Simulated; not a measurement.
# Ca2Si (Fm-3m): phonons and vibrational spectra, part 2 of 3

Task: relax Ca2Si (Fm-3m), then find its harmonic phonons.

DFT LDA, scalar-relativistic, plane waves, PAW.

So far: Set-up; Relaxation. The relaxed cell has a = 7.003 Å (conventional setting).

## (3) Tight relaxation

Phonons need a cell at rest on their own settings, so the relaxation is repeated with tight tolerances on forces and stress on the k mesh and occupations of the first response run.

Contents of input.yaml:

```yaml
crystal:
  lattice:
    - [0.0, 3.5017258916, 3.5017258916]
    - [3.5017258916, 0.0, 3.5017258916]
    - [3.5017258916, 3.5017258916, 0.0]
  atoms:
    - { symbol: Ca, position: [0.75, 0.75, 0.75] }
    - { symbol: Ca, position: [0.25, 0.25, 0.25] }
    - { symbol: Si, position: [0.0, 0.0, 0.0] }
kpoints:
  mp_grid: { grid: [8, 8, 8] }
hamiltonian:
  xc: lda
scf:
  occupations: { method: fixed }
output:
  forces: true
  stress: true
  eigenvalues: true
relax:
  adjacent_minimum: "off"
  f_tol: 0.001
  max_steps: 60
  cell: { stress_tol: 0.01 }
```

The run is started by

```
dft run input.yaml --threads 4 --pin off --max-ram 7168MiB --backend cpu --events-out ev --progress --plain --runs-dir out
```

Numbers of over 12 decimals in the logs are rounded to 6 here.

Log:

```text
[...]
Crystal: 3 atoms, lattice volume = 85.877 Å³
Basis set: ecut = 420 eV, 1687 PW (Γ)
Bands: 16, of which v1, the nominal top of the filled ones, is band 12 counted from 1 (11 counted from 0)
Symmetry: 48 space group operations
[...]
k-points: 29 of 512
[...]
k-point 28: bands = [... 8 lower, -0.2395, 4.1884, 4.1884, 5.1419, 6.4728, 8.0068, 8.0068, 8.9029]
--- Relaxed structure (2 steps of the walk, 2 accepted, 1 SCFs on fresh bases) ---
[...]
cell:  # Å, volume = 85.8401 Å³
    - [0.0, 3.501225, 3.501225]
    - [3.501225, 0, 3.501225]
    - [3.501225, 3.501225, 0]
  atoms:
    - { symbol: Ca, position: [0.75, 0.75, 0.75] }
    - { symbol: Ca, position: [0.250000, 0.250000, 0.250000] }
    - { symbol: Si, position: [0, 0, 0] }
[key lines of the parts left out:]
SCF converged after 5 iterations
Free energy (F): -4155.329494 eV
Fermi energy:    5.471336 eV
P = ⅓ Tr σ = 0.0021 GPa (0.021 kbar)
```

Elapsed: 1.9 s, on 4 threads of Arm Neoverse V2, shared host; peak memory 0.36 GiB.

Little changed from the start: no atom moved by 0.005 Å and no cell edge by 0.1 %.

Numbers from this step:

```
pressure           : 0.002095 GPa
gap on the k-mesh  : 0.4009 eV
volume per atom    : 28.61 Å³
direct gap on mesh : 0.4009 eV
```

The forces vanish by symmetry and the pressure is 0.002 GPa, within the tolerances set. The cell now holds 28.61 Å³/atom.

## (4) Zone-centre response

The zone centre comes first: it holds the modes that light can see, as far as symmetry allows. The response to a homogeneous field gives the Born charges and the dielectric tensor, and its change with displacement the Raman tensors.

Contents of input.yaml:

```yaml
crystal:
  lattice:
    - [0.0, 3.5012253204, 3.5012253204]
    - [3.5012253204, 0.0, 3.5012253204]
    - [3.5012253204, 3.5012253204, 0.0]
  atoms:
    - { symbol: Ca, position: [0.75, 0.75, 0.75] }
    - { symbol: Ca, position: [0.25, 0.25, 0.25] }
    - { symbol: Si, position: [0.0, 0.0, 0.0] }
kpoints:
  mp_grid: { grid: [8, 8, 8] }
hamiltonian:
  xc: lda
scf:
  occupations: { method: fixed }
output:
  eigenvalues: true
phonons:
  method: dfpt
  dielectric: true
  rigid_motions: translations
  raman: true
```

Log:

```text
[...]
Crystal: 3 atoms, lattice volume = 85.840 Å³
Basis set: ecut = 420 eV, 1687 PW (Γ), exchange–correlation on 72×72×72 points (8 copies of the dense FFT grid, shifted against one another)
Bands: 16, of which v1, the nominal top of the filled ones, is band 12 counted from 1 (11 counted from 0)
Symmetry: 48 space group operations
k-points: 95 of 512 (irreducible under 4 space group operations, time reversal used)
[...]
SCF iter   1: F=—  HF=-4155.331118 eV  |F-HF|=—  |Δ(HF+E_count)|=         —  Δρ=4.53e-3  dr2=1.32e-2  ethr=1.77e-3  ⟨swp⟩=4.0  Hψ=7226  notcnv=0  defer=86
[...]
SCF iter   7: F=-4155.329494 eV  HF=-4155.329494 eV  |F-HF|=1.55e-11  |Δ(HF+E_count)|=   1.35e-9  Δρ=1.96e-7  dr2=3.07e-11  ethr=1.00e-12  ⟨swp⟩=9.7  Hψ=10539  notcnv=0
SCF 1 converged in 7 iterations: F = -4155.329494 eV  dr2 = 3.07e-11
[...]
DFPT response loops at Γ: preconditioner auto → Resta (q_TF=auto, 2.206 Å⁻¹)  ε∞=12.2 (no band partly filled); β = 1.00, the filter's whole step (`scf.mixing.beta` (0.50) is not read by the response loops at its default; to damp them type it under 1.00, their step now; it binds the ground state too); Broyden in place of MSR1
── the response to a field inside a basis, on 10×10×10 k-points: an SCF that follows is theirs, and a resumed run solves both again ──
Bands: 13, of which v1, the nominal top of the filled ones, is band 12 counted from 1 (11 counted from 0)
k-points: 110
[...]
Eigensolver: Dense (110 Hₖ)
SCF iter   1: F=—  HF=-4155.327399 eV  |F-HF|=—  |Δ(HF+E_count)|=         —  Δρ=5.05e-5  dr2=2.72e-6  ethr=1.00e-1
[...]
SCF iter   5: F=-4155.327399 eV  HF=-4155.327399 eV  |F-HF|=4.55e-11  |Δ(HF+E_count)|=   1.40e-9  Δρ=3.41e-7  dr2=2.95e-11  ethr=2.56e-12
SCF 1 converged in 5 iterations: F = -4155.327399 eV  dr2 = 2.95e-11
[...]
WARN: field response: ε∞ stands inside a basis, on 10×10×10 points; the force constants stand on the 8×8×8 k-mesh, whose period is 10.71 times the interband length at k = (0.0000, -0.5000, -0.5000), direct gap 0.401 eV, under 14: take them and everything formed from them as unconverged, and compare with a denser kpoints.mp_grid
SCF converged after 7 iterations
Free energy (F): -4155.329494 eV
[...]
Internal energy: -4155.329494 eV  (E = F + TS)
E sigma→0 (E₀):  -4155.329494 eV
Fermi energy:    5.471334 eV
[...]
--- Band table (eV; the first three rows and the last of 95) ---
  k-point 0: bands = [... 8 lower, -1.2458, 4.9466, 4.9466, 4.9466, 7.1766, 7.1766, 7.3569, 10.4557]
  k-point 1: bands = [... 8 lower, -1.1484, 4.6118, 5.0005, 5.0005, 7.2298, 7.2298, 7.8934, 9.9239]
  k-point 2: bands = [... 8 lower, -0.8948, 4.0544, 5.1350, 5.1350, 7.3968, 7.3968, 8.6036, 9.5024]
  k-point 94: bands = [... 8 lower, -0.2395, 4.1884, 4.1884, 5.1419, 6.4728, 8.0068, 8.0068, 8.9029]
--- Phonons (Γ-DFPT): 2 representative perturbations + reference, on 95 of 512 k-points (Σ response iterations 6) ---
  k mesh reduced under 4 symmetry operations, with k and −k counted as one. Each operation leaves every solved perturbation unchanged. A smaller set is not considered because the run solves the response to a homogeneous field
  ASR residual: 4.203e-5 → 0.000e0 eV/Å²; symmetrization residual: 4.229e-6 eV/Å²
  ASR residual per site (eV/Å²): 4.20e-5 4.20e-5 2.19e-6
  Γ frequencies (cm⁻¹): 0.00 0.00 0.00 195.33 195.33 195.33 228.38 228.38 228.38
  ε∞ (high-frequency dielectric tensor):
       13.736404     0.000000     0.000000
        0.000000    13.736404     0.000000
        0.000000     0.000000    13.736404
  ε⁰ (static dielectric tensor: ions relaxed, cell fixed):
       21.606425     0.000000    -0.000000
        0.000000    21.606425     0.000000
       -0.000000     0.000000    21.606425
  ε⁰ − ε∞ (ionic part):
        7.870021     0.000000    -0.000000
        0.000000     7.870021     0.000000
       -0.000000     0.000000     7.870021
  softest optical mode at Γ: 195.33 cm⁻¹; the repairs (sum rule, projections) moved no ω² at Γ by more than (0.81 cm⁻¹)²
  Born effective charges Z* (e; rows j = field, columns β = displacement):
    site 0:
         1.92956    0.00000    0.00000
         0.00000    1.92956    0.00000
         0.00000    0.00000    1.92956
    site 1:
         1.92956    0.00000   -0.00000
         0.00000    1.92956   -0.00000
         0.00000    0.00000    1.92956
    site 2:
        -3.85913   -0.00000    0.00000
        -0.00000   -3.85913    0.00000
        -0.00000   -0.00000   -3.85913
  Z* charge neutrality: 8.792e-4 e pre-enforcement
  solved inside a basis spanned on kpoints, on 10×10×10 k-points transformed towards the longest dipole: ε∞ is read to err by 3.9e-2, Z* by 1.3e-2 e (field_mesh: kpoints solves on kpoints); Z* is corrected for what the basis lacks
  Raman tensors (in the event stream and the table raman_tensors.tsv): an entry may err by 9.7e-2 Å², one of the second-order susceptibility by 2.0e-17 pm/V (basis, points and sum rule); their sum over the sites missed zero by 5.181e-16 Å² ahead of its enforcement
  optical modes at Γ without the LO–TO term, one row a degenerate level:
      ω (cm⁻¹)  modes    IR ((D/Å)²/amu)  static Raman (Å⁴/amu)  depolarisation
        195.33      3             0.0000              3130.1293           0.750
        228.38      3            49.5613                 0.0000               —
  optical modes at Γ + LO–TO along q̂ = [1.0000, 0.0000, 0.0000]:
      ω (cm⁻¹)  modes    IR ((D/Å)²/amu)  static Raman (Å⁴/amu)  depolarisation
        195.33      3             0.0000              3130.1293           0.750
        228.38      2            33.0409                 0.0000               —
        286.43      1            16.5204                 0.0000               —
  optical modes at Γ + LO–TO along q̂ = [0.0000, 1.0000, 0.0000]:
      ω (cm⁻¹)  modes    IR ((D/Å)²/amu)  static Raman (Å⁴/amu)  depolarisation
        195.33      3             0.0000              3130.1293           0.750
        228.38      2            33.0409                 0.0000               —
        286.43      1            16.5204                 0.0000               —
  optical modes at Γ + LO–TO along q̂ = [0.0000, 0.0000, 1.0000]:
      ω (cm⁻¹)  modes    IR ((D/Å)²/amu)  static Raman (Å⁴/amu)  depolarisation
        195.33      3             0.0000              3130.1293           0.750
        228.38      2            33.0409                 0.0000               —
        286.43      1            16.5204                 0.0000               —
```

Elapsed: 2.3 min, on 4 threads; peak memory 1.1 GiB.

Numbers from this step:

| Quantity | Value |
| --- | --- |
| sum-rule residual before enforcement | 4.20e-5 eV/Å² |
| miss of the charge sum rule | 8.79e-4 e |
| estimated error of the dielectric tensor | 0.03934 |
| estimated error of the Born charges | 0.01345 e |
| point group | m-3m |
| highest optical mode at the zone centre (no LO-TO term) | 228.4 cm⁻¹ |
| lowest optical zone-centre mode | 195.3 cm⁻¹ |
| mean high-frequency dielectric constant | 13.74 |
| largest Born charge (third of the trace) | -3.859 e |
| mean static dielectric constant | 21.61 |
| top of the zone-centre spectrum with the field | 286.4 cm⁻¹ |

Without the LO-TO term. Patterns of degenerate modes are one choice out of their space. Modes at Γ, with each element's share of the kinetic energy:

```tsv
mode	frequency (cm⁻¹)	symmetry	Ca %	Si %
1	0.0	acoustic	74	26
2	0.0	acoustic	74	26
3	0.0	acoustic	74	26
4	195.3	T2g	100	0
5	195.3	T2g	100	0
6	195.3	T2g	100	0
7	228.4	T1u	26	74
8	228.4	T1u	26	74
9	228.4	T1u	26	74
```

Displacements in mode 4 (195.3 cm⁻¹), the largest set to 1:
```
Ca1  1.00  0.00  0.00
Ca2 -1.00  0.00  0.00
Si3  0.00  0.00  0.00
```

Displacements in mode 8 (228.4 cm⁻¹), the largest set to 1:
```
Ca1 -0.35  0.00  0.00
Ca2 -0.35  0.00  0.00
Si3  1.00  0.00  0.00
```

Optical modes at the zone centre, without and with the macroscopic field of the longitudinal modes; each column is sorted by frequency, so a row need not hold one and the same mode. Modes with and without the field, by row:

```tsv
rank among optical modes	no field (cm⁻¹)	q along (1, 0, 0) (cm⁻¹)
1	195.3	195.3
2	195.3	195.3
3	195.3	195.3
4	228.4	228.4
5	228.4	228.4
6	228.4	286.4
```

Born charge (rows field, columns displacement) (e), principal values of the symmetric part by kind of site:

```tsv
atom	atoms with these values	low	middle	high	mean
Ca1	2	1.93	1.93	1.93	1.93
Si3	1	-3.86	-3.86	-3.86	-3.86
```

In full for Si3:

```
-3.86  0.00  0.00
 0.00 -3.86  0.00
 0.00  0.00 -3.86
```

High-frequency dielectric tensor:

```
13.74  0.00  0.00
 0.00 13.74  0.00
 0.00  0.00 13.74
```

Static dielectric tensor (ions relaxed, fixed cell):

```
21.61  0.00  0.00
 0.00 21.61  0.00
 0.00  0.00 21.61
```

Transverse modes. Lines of the infrared spectrum (strongest = 100):

```tsv
position (cm⁻¹)	label	relative intensity
195	T2g	0.0
228	T1u	100
```

Activity x (w_L - w)^4 (n + 1)/w, 532 nm, 300 K; the tensors are static ones, while 532 nm light lies above the computed direct gap, where resonance would change the heights; modes without the macroscopic field alone. Raman lines, with heights relative to the strongest:

```tsv
position (cm⁻¹)	label	relative intensity
195	T2g	100
228	T1u	0.0
```

Before it was imposed, the acoustic sum rule was missed by 4.2e-5 eV/Å² and the charge sum rule by 8.8e-4 e. Small misses are needed for a sound result but don't prove that mesh and cutoff are converged. The lowest optical mode is real, 195 cm⁻¹.

The log warns of the k mesh: “the force constants stand on the 8×8×8 k-mesh, whose period is 10.71 times the interband length at k = (0.0000, -0.5000, -0.5000), direct gap 0.401 eV, under 14: take them and everything formed from them as unconverged”.

(Continued in part 3 of 3.)

[Logs are printed without paths, hosts, clocks, repeated set-up lines and the standing remarks that a program may print on its own settings, such as how far it seeks lower states.]

[Hosts, paths, dates, database ids (printed as entryN), source tags and the programs' standing remarks are cut or masked in the printed files.]
